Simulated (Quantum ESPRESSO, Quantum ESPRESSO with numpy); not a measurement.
# What limits the mobility in NaI

Estimate the carrier mobilities of NaI from masses, dielectric constants, phonons and deformation potentials.

Program: Quantum ESPRESSO 7.5. Level of theory: DFT PBEsol, scalar-relativistic, plane waves, PseudoDojo norm-conserving pseudopotentials. Results are calculated unless marked as measured.

This is a report of a sequence of runs, with most program output left out.

## Step 1: The structure

Symmetry: Fm-3m, No. 225, cubic system. Conventional cell: a = 6.473 Å, b = 6.473 Å, c = 6.473 Å, α = 90.00°, β = 90.00°, γ = 90.00°. Nearest to Na lie 6 I at 3.24 Å. I has 6 Na at 3.24 Å nearest. Farther neighbours and most contacts between anions are not listed.

## Step 2: Ground state

The self-consistent density of the unstrained cell, on which its band runs build.

scf.in reads:

```
 &control
    calculation='scf',
    prefix='x',
    outdir='./tmp',
    pseudo_dir='./pseudo',
    tprnfor=.true.,
    tstress=.true.,
 /
 &system
    ibrav=0,
    nat=2,
    ntyp=2,
    ecutwfc=88.0,
    occupations='fixed',
    nbnd=10,
 /
 &electrons
    conv_thr=1.0d-12,
    mixing_beta=0.7,
    electron_maxstep=100,
 /
ATOMIC_SPECIES
 Na     22.9898  Na.upf
 I     126.9045  I.upf
CELL_PARAMETERS angstrom
     0.000000000    3.236400000    3.236400000
     3.236400000    0.000000000    3.236400000
     3.236400000    3.236400000    0.000000000
ATOMIC_POSITIONS crystal
 Na     0.000000000   0.000000000   0.000000000
 I      0.500000000   0.500000000   0.500000000
K_POINTS automatic
 6 6 6 0 0 0
```

Command:

```sh
> OMP_NUM_THREADS=1 mpirun -n 4 pw.x -nk 4 -in scf.in > scf.out
```

It took 8.1 s on 4 MPI ranks of Arm Neoverse V1, shared host; peak memory 0.1 GiB.

Numbers from this step:

```
free energy                  : -1596.6587 eV
energy per atom              : -798.3294 eV
volume per atom              : 33.90 Å³
pressure                     : -0.52 GPa
gap on the ground-state mesh : 3.506 eV
```

At this level the gap is 3.51 eV on the k-mesh of the self-consistent run, which can miss the band edges.

## Step 3: Curvature at the band edges

The curvature is taken from levels at small steps around each extremum, in 13 directions and at two step lengths.

bands.in reads:

```
 &control
  verbosity = 'high'
    calculation='bands',
    prefix='x',
    outdir='./tmp',
    pseudo_dir='./pseudo',
 /
 &system
  nbnd = 16
    ibrav=0,
    nat=2,
    ntyp=2,
    ecutwfc=88.0,
    occupations='fixed',
 /
 &electrons
  diago_full_acc = .true.
  diago_thr_init = 1.0d-9
    conv_thr=1.0d-12,
    mixing_beta=0.7,
    electron_maxstep=100,
 /
ATOMIC_SPECIES
 Na     22.9898  Na.upf
 I     126.9045  I.upf
CELL_PARAMETERS angstrom
     0.000000000    3.236400000    3.236400000
     3.236400000    0.000000000    3.236400000
     3.236400000    3.236400000    0.000000000
ATOMIC_POSITIONS crystal
 Na     0.000000000   0.000000000   0.000000000
 I      0.500000000   0.500000000   0.500000000
K_POINTS crystal
 159
   0.000000000  0.000000000  0.000000000 1
   0.000000000  0.004120712  0.004120712 1
   0.004120712  0.000000000  0.004120712 1
   0.004120712  0.004120712  0.000000000 1
   0.002913784  0.002913784  0.005827567 1
  -0.002913784  0.002913784  0.000000000 1
   0.002913784  0.005827567  0.002913784 1
  -0.002913784  0.000000000  0.002913784 1
      [... 151 more points cut here ...]
```

Command:

```sh
> OMP_NUM_THREADS=1 mpirun -n 4 pw.x -nk 4 -in bands.in > bands.out
```

It took 54 s on 4 MPI ranks; peak memory 0.08 GiB.

This step gave:

- gap: 3.506 eV
- least direct gap at the extrema: 3.506 eV

Principal masses from central differences at 0.008 and 0.03 1/Å; none where several bands meet, where no mass tensor could be fitted or where the gap at the point is too small for a parabola; 0.04 and 0.08 1/Å away from Γ, extrapolated to zero step, since the plane-wave count jumps with k. Band extrema:

| band | point | k1 | k2 | k3 | valleys in the zone | degeneracy | E - E_VBM (eV) | direct gap there (eV) | m1 (m_e) | m2 (m_e) | m3 (m_e) | DOS mass of one valley (m_e) | conductivity mass (m_e) | non-parabolicity (1/eV) |
| --- | --- | --- | --- | --- | --- | --- | --- | --- | --- | --- | --- | --- | --- | --- |
| conduction | Γ | 0 | 0 | 0 | 1 | 1 | 3.506 | 3.506 | 0.261 | 0.261 | 0.261 | 0.261 | 0.261 | - |
| conduction | X | 0 | -0.5 | -0.5 | 3 | 1 | 4.446 | 5.201 | 0.388 | 0.388 | 0.608 | 0.451 | 0.442 | - |
| valence | Γ | 0 | 0 | 0 | 1 | 3 | 0 | 3.506 | - | - | - | - | - | - |

The refined gap is 3.506 eV, within a few meV of the value on the ground-state mesh. The valence top is threefold here, which spin–orbit coupling would split.

## Step 4: Deformation potentials

Levels of different cells share no zero. Differences between bands need none; single edges are taken against the potential at the nuclei and a deep semicore band.

This step: DFT PBEsol, scalar-relativistic, plane waves, PseudoDojo norm-conserving pseudopotentials (Quantum ESPRESSO with numpy post-processing).

Numbers from this step:

| Item | Value |
| --- | --- |
| bulk modulus | 14.6 GPa |
| conduction volume potential | -1.295 eV, from the deepest semicore band |
| valence volume potential | 1.2 eV, from the deepest semicore band |
| C11 | 30.4 GPa |
| C12 | 6.8 GPa |
| C44 | 6.7 GPa |
| shear deformation potential b | 0.418 eV (Bir-Pikus, valence band at Γ) |
| shear deformation potential d | -2.526 eV (Bir-Pikus, valence band at Γ) |
| effective acoustic potentials | 1.29, 3.4 eV, electrons and holes, as the scattering model takes them: the volume part, with a shear part where a uniaxial potential or b and d were obtained; below cubic symmetry the r.m.s. over the strain directions that were run, each counted once |
| volume deformation potential of the gap | -2.495 eV, dE_gap/dlnV |
| pressure coefficient of the gap | 170.5 meV/GPa |

Central differences at +-0.01; hydro per unit volume strain; trig: xy = yz = xz; mean over a degenerate set; potential at the nuclei: smooth potential under a Gaussian of 0.2 Å, mean over atoms; neither reference gives absolute potentials. Deformation, by row:

| strain | band | point | kx (Å⁻¹) | ky (Å⁻¹) | kz (Å⁻¹) | dE/d(strain), from the electrostatic potential at the nuclei (eV) | the same from the deepest semicore band (eV) | lowest branch less the mean (eV) | highest branch less the mean (eV) |
| --- | --- | --- | --- | --- | --- | --- | --- | --- | --- |
| hydro | conduction | Γ | 0 | 0 | 0 | -2.381 | -1.295 | - | - |
| hydro | valence | Γ | 0 | 0 | 0 | 0.115 | 1.2 | 0 | 0 |
| zz | conduction | Γ | 0 | 0 | 0 | -2.377 | -1.291 | - | - |
| zz | valence | Γ | 0 | 0 | 0 | 0.115 | 1.201 | -0.418 | 0.837 |
| trig | conduction | Γ | 0 | 0 | 0 | -0.022 | -0.021 | - | - |
| trig | valence | Γ | 0 | 0 | 0 | 0.007 | 0.008 | -8.752 | 4.376 |

One per cent more volume, by uniform scaling, moves the gap of 3.51 eV by -25 meV.

## Step 5: Zone-centre phonons and dielectric response

The response to fields and displacements at Γ gives ε∞, the Born charges and the optical modes.

This step: DFT PBEsol, scalar-relativistic, plane waves, PseudoDojo norm-conserving pseudopotentials (Quantum ESPRESSO 7.5).

ph.in reads:

```
phonons
 &inputph
    prefix='x',
    outdir='./tmp',
    fildyn='g.dyn',
    tr2_ph=1.0d-16,
    epsil=.true.,
 /
0.000000000 0.000000000 0.000000000
```

scf.in is that of step 2.

Command:

```sh
> OMP_NUM_THREADS=1 mpirun -n 4 ph.x -nk 4 -in ph.in > ph.out
```

The job ended after 2.2 min (4 MPI ranks; peak memory 0.31 GiB).

This step gave:

- Γ frequencies: 19.08, 19.08, 19.08, 119.2, 119.2, 119.2 cm⁻¹ (negative: imaginary), no sum rule, no LO-TO term
- Γ symmetry: T_1u G_15 G_4- I, T_1u G_15 G_4- I, T_1u G_15 G_4- I, T_1u G_15 G_4- I, T_1u G_15 G_4- I, T_1u G_15 G_4- I

ε∞:

```
3.45 0.00 0.00
0.00 3.45 0.00
0.00 0.00 3.45
```

Born charge (rows field, columns displacement), before the sum rule (e), principal values of the symmetric part by kind of site:

| atom | atoms with these values | low | middle | high | mean |
| --- | --- | --- | --- | --- | --- |
| Na1 | 1 | 1.20 | 1.20 | 1.20 | 1.20 |
| I2 | 1 | -1.21 | -1.21 | -1.21 | -1.21 |

In full for I2:

```
-1.21  0.00  0.00
 0.00 -1.21  0.00
 0.00  0.00 -1.21
```

Normalised displacements of the dynamical-matrix file; no sum rule. The modes at Γ (shares of kinetic energy by element, %):

| mode | frequency (cm⁻¹) | symmetry | Na % | I % |
| --- | --- | --- | --- | --- |
| 1 | 19.1 | T_1u G_15 G_4- I | 10 | 90 |
| 2 | 19.1 | T_1u G_15 G_4- I | 10 | 90 |
| 3 | 19.1 | T_1u G_15 G_4- I | 10 | 90 |
| 4 | 119.2 | T_1u G_15 G_4- I | 90 | 10 |
| 5 | 119.2 | T_1u G_15 G_4- I | 90 | 10 |
| 6 | 119.2 | T_1u G_15 G_4- I | 90 | 10 |

Displacements in mode 2 (19.1 cm⁻¹), the largest set to 1:
```
Na1 -0.79 -0.30  0.21
I2  -1.00 -0.38  0.26
```

Displacements in mode 5 (119.2 cm⁻¹), the largest set to 1:
```
Na1 -1.00 -0.52  0.30
I2   0.14  0.08 -0.04
```

The three lowest modes stand at up to 19 cm⁻¹ in size, where pure translations would give zero.

## Step 6: Modes, infrared intensities and the static constant

The dynamical matrix is diagonalised with the sum rule, and the modes' dipoles give the ionic part of the static constant.

dynmat.in reads:

```
 &input
    fildyn='g.dyn',
    asr='simple',
    fileig='dynmat.eig',
    lperm=.true.,
 /
```

Command:

```sh
> dynmat.x -in dynmat.in > dynmat.out
```

Run time: 0.47 s. Hardware: 1 thread; peak memory 0.31 GiB.

This step gave:

- frequencies: 0, 0, 0, 108.0, 108.0, 108.0 cm⁻¹

Unit eigenvectors of the mass-weighted matrix after the sum rule; no LO-TO term. The modes at Γ (shares of kinetic energy by element, %):

| mode | frequency (cm⁻¹) | symmetry | Na % | I % |
| --- | --- | --- | --- | --- |
| 1 | 0.0 | T_1u G_15 G_4- I | 15 | 85 |
| 2 | 0.0 | T_1u G_15 G_4- I | 15 | 85 |
| 3 | 0.0 | T_1u G_15 G_4- I | 15 | 85 |
| 4 | 108.0 | T_1u G_15 G_4- I | 85 | 15 |
| 5 | 108.0 | T_1u G_15 G_4- I | 85 | 15 |
| 6 | 108.0 | T_1u G_15 G_4- I | 85 | 15 |

Displacements in mode 4 (108.0 cm⁻¹), the largest set to 1:
```
Na1  0.00  0.00  1.00
I2   0.00  0.00 -0.18
```

Each mode apart, no LO-TO term. Lines of the infrared spectrum (strongest = 100):

| position (cm⁻¹) | lines merged | label | IR intensity, relative |
| --- | --- | --- | --- |
| 108 | 3 | T_1u G_15 G_4- I | 100 |

ε₀ (ions relaxed, fixed cell):

```
8.09 0.00 0.00
0.00 8.09 0.00
0.00 0.00 8.09
```

The highest mode in this list at Γ, 108.0 cm⁻¹, is mostly motion of Na (85 % of the kinetic energy). The strongest infrared line lies at 108 cm⁻¹ (T_1u G_15 G_4- I).

## Step 7: Zone-centre modes with the field of longitudinal waves

dynmat.in reads:

```
 &input
    fildyn='g.dyn',
    asr='simple',
    fileig='dynmat.eig',
    q(1)=1.0,
    q(2)=0.0,
    q(3)=0.0,
 /
```

Command:

```sh
> dynmat.x -in dynmat.in > dynmat.out
```

Wall time 0.46 s (1 thread); peak memory 0.31 GiB.

This step gave:

```yaml
frequencies: 0, 0, 0, 108.0, 108.0, 165.2 cm⁻¹
```

## Step 8: Models fed with these numbers

The masses and dielectric data now enter closed formulas: Feynman's polaron for polar coupling, and, with the potentials and the stiffness, relaxation times for acoustic, polar and impurity scattering.

This step: DFT PBEsol, scalar-relativistic, plane waves, PseudoDojo norm-conserving pseudopotentials (Quantum ESPRESSO with numpy post-processing).

Numbers from this step:

| Quantity | Value |
| --- | --- |
| electron hydrogenic level | 54.3 meV, effective-mass donor or acceptor, conductivity mass and static constant |
| electron bohr radius | 16.4 Å |

Parabolic valleys; elastic rates added, polar scattering with in-scattering (Rode's ladder). Electrons at 300 K, model:

| n = N_ionised (cm^-3) | mobility (cm²/Vs) | \|S\| (uV/K) | conductivity (S/cm) | power factor (uW/cm K²) |
| --- | --- | --- | --- | --- |
| 1.00e15 | 72.7 | 921 | 0.0116 | 0.00987 |
| 1.00e16 | 72.2 | 723 | 0.116 | 0.0605 |
| 1.00e17 | 69.9 | 528 | 1.12 | 0.313 |
| 1.00e18 | 65 | 340 | 10.4 | 1.2 |
| 1.00e19 | 66.6 | 162 | 107 | 2.81 |
| 1.00e20 | 78.6 | 47 | 1260 | 2.82 |

Isotropic Froehlich model, one effective LO mode; binding, v, w, mass and radius near 0 K, while the mobility takes v and w at 300 K. Polarons, by row:

| carrier | Froehlich alpha | alpha hw (meV) | Feynman binding energy (meV) | v | w | model mass v²/w² (band masses) | radius (Å) | Hellwarth mobility at 300 K (cm²/Vs) |
| --- | --- | --- | --- | --- | --- | --- | --- | --- |
| electron | 2.19 | 44.8 | 46.4 | 3.23 | 2.64 | 1.5 | 44.7 | 47.7 |
| hole | 6.76 | 138 | 160 | 5.55 | 1.62 | 11.8 | 6.63 | 0.801 |

300 K, model. Mobility, electron, mobility against carriers:

| carriers (cm^-3) | mobility, electron, mobility (cm²/Vs) |
| --- | --- |
| 1.0e15 | 72.7 |
| 1.0e16 | 72.2 |
| 1.0e17 | 69.9 |
| 1.0e18 | 65 |
| 1.0e19 | 66.6 |
| 1.0e20 | 78.6 |

Models at n = N_ionised = 1e16 cm^-3; no intervalley or optical deformation scattering. The electron mobility by temperature; values in cm²/Vs:

| temperature (K) | Hellwarth polaron | acoustic | polar optical | impurity | total |
| --- | --- | --- | --- | --- | --- |
| 100 | 148 | 1.4e5 | 471 | 8950 | 401 |
| 150 | 83.7 | 77600 | 180 | 14000 | 170 |
| 200 | 63.4 | 50400 | 113 | 19500 | 110 |
| 300 | 47.7 | 27400 | 73 | 31600 | 72.2 |
| 400 | 40.6 | 17800 | 59.1 | 44900 | 58.6 |
| 500 | 36.4 | 12800 | 51.6 | 59200 | 51.2 |
| 700 | 31.2 | 7700 | 43.1 | 90400 | 42.7 |

Models at n = N_ionised = 1e16 cm^-3; no intervalley or optical deformation scattering. The hole mobility, Hellwarth polaron by temperature:

| temperature (K) | hole mobility, Hellwarth polaron (cm²/Vs) |
| --- | --- |
| 100 | 2.08 |
| 150 | 1.08 |
| 200 | 0.876 |
| 300 | 0.801 |
| 400 | 0.797 |
| 500 | 0.799 |
| 700 | 0.794 |

Formulas: α = (e²/4πε₀ħ)(1/ε∞ − 1/ε₀)√(m/2ħω) with the density-of-states mass of one valley; Feynman's variational v and w at temperature (Ōsaka), with Hellwarth's mobility on the conductivity mass; acoustic rate ∝ D² kT g(E)/C; Brooks–Herring impurities; elastic rates added at each energy, and the polar term solved with its in-scattering on Rode's ladder of energies E ± ħω; hydrogenic level 13.6 eV · m/ε₀² on the conductivity mass.

The models took:

| Item | Value |
| --- | --- |
| masses from | DFT PBEsol, scalar-relativistic, plane waves, PseudoDojo norm-conserving pseudopotentials  |
| coupling from | DFT PBEsol, scalar-relativistic, plane waves, PseudoDojo norm-conserving pseudopotentials  |
| ε∞ | 3.453  |
| ε static | 8.086  |
| LO energy | 20.48 meV, effective (Hellwarth-Biaggio B) |
| longitudinal modulus | 26.2 GPa |
| potential reference | deepest semicore band  |
| electron DOS mass | 0.261 m_e, one valley and band |
| electron conductivity mass | 0.261 m_e |
| electron valleys or bands | 1  |
| electron deformation potential | 1.29 eV (0.5 at least) |
| hole DOS mass | 2.5 m_e, one valley and band |
| hole conductivity mass | 1.73 m_e |
| hole valleys or bands | 3  |

## Step 9: Outcome

```json
{
 "electron polaron": "α = 2.19, binding 46.4 meV, Hellwarth mobility (polar modes) 47.7 cm²/Vs at 300 K",
 "hole polaron": "α = 6.76, binding 160 meV, Hellwarth mobility (polar modes) 0.801 cm²/Vs at 300 K",
 "electron mobility, model, 300 K, 1e17 cm⁻³": "69.9 cm²/Vs",
 "electron hydrogenic level": "54.3 meV, effective-mass donor or acceptor, conductivity mass and static constant",
 "electron bohr radius": "16.4 Å"
}
```

In words: The electron couples with intermediate strength, and forms a large polaron of raised mass. The hole couples strongly (α over 6): the continuum model fails near the lattice spacing, and a small polaron is likely. No relaxation-time mobility is given for the hole: its polar coupling is too strong for a scattering picture. The continuum model cannot tell whether a carrier traps itself on a few atoms, as holes do in many halides and oxides. Two models stand side by side: the polaron model dresses the carrier and counts polar modes alone, while the relaxation-time model keeps the bare mass and adds acoustic and impurity scattering, so their mobilities need not agree. Hellwarth's formula also reads low where kT is well under the phonon energy, by about 3kT/2ħω. For electrons at 300 K and 1e16 cm⁻³ the polar optical scattering limits the model's mobility. These are closed-form models on parabolic, isotropic bands, good for trends. They leave out intervalley, optical deformation and piezoelectric scattering, so where polar coupling is weak the mobilities can be several times too high, for holes up to ten times. Semilocal functionals usually give gaps that are too small, and light masses that are too light along with them. Spin–orbit coupling is left out, which can shift and split bands of the heavier elements.

[Launcher and loader lines and one remark on files are left out of these logs.]

[Logs are printed without paths, hosts, clocks, repeated set-up lines and the standing remarks that a program may print on its own settings, such as how far it seeks lower states.]

[Hosts, paths, dates, database ids (printed as entryN), source tags and the programs' standing remarks are cut or masked in the printed files.]
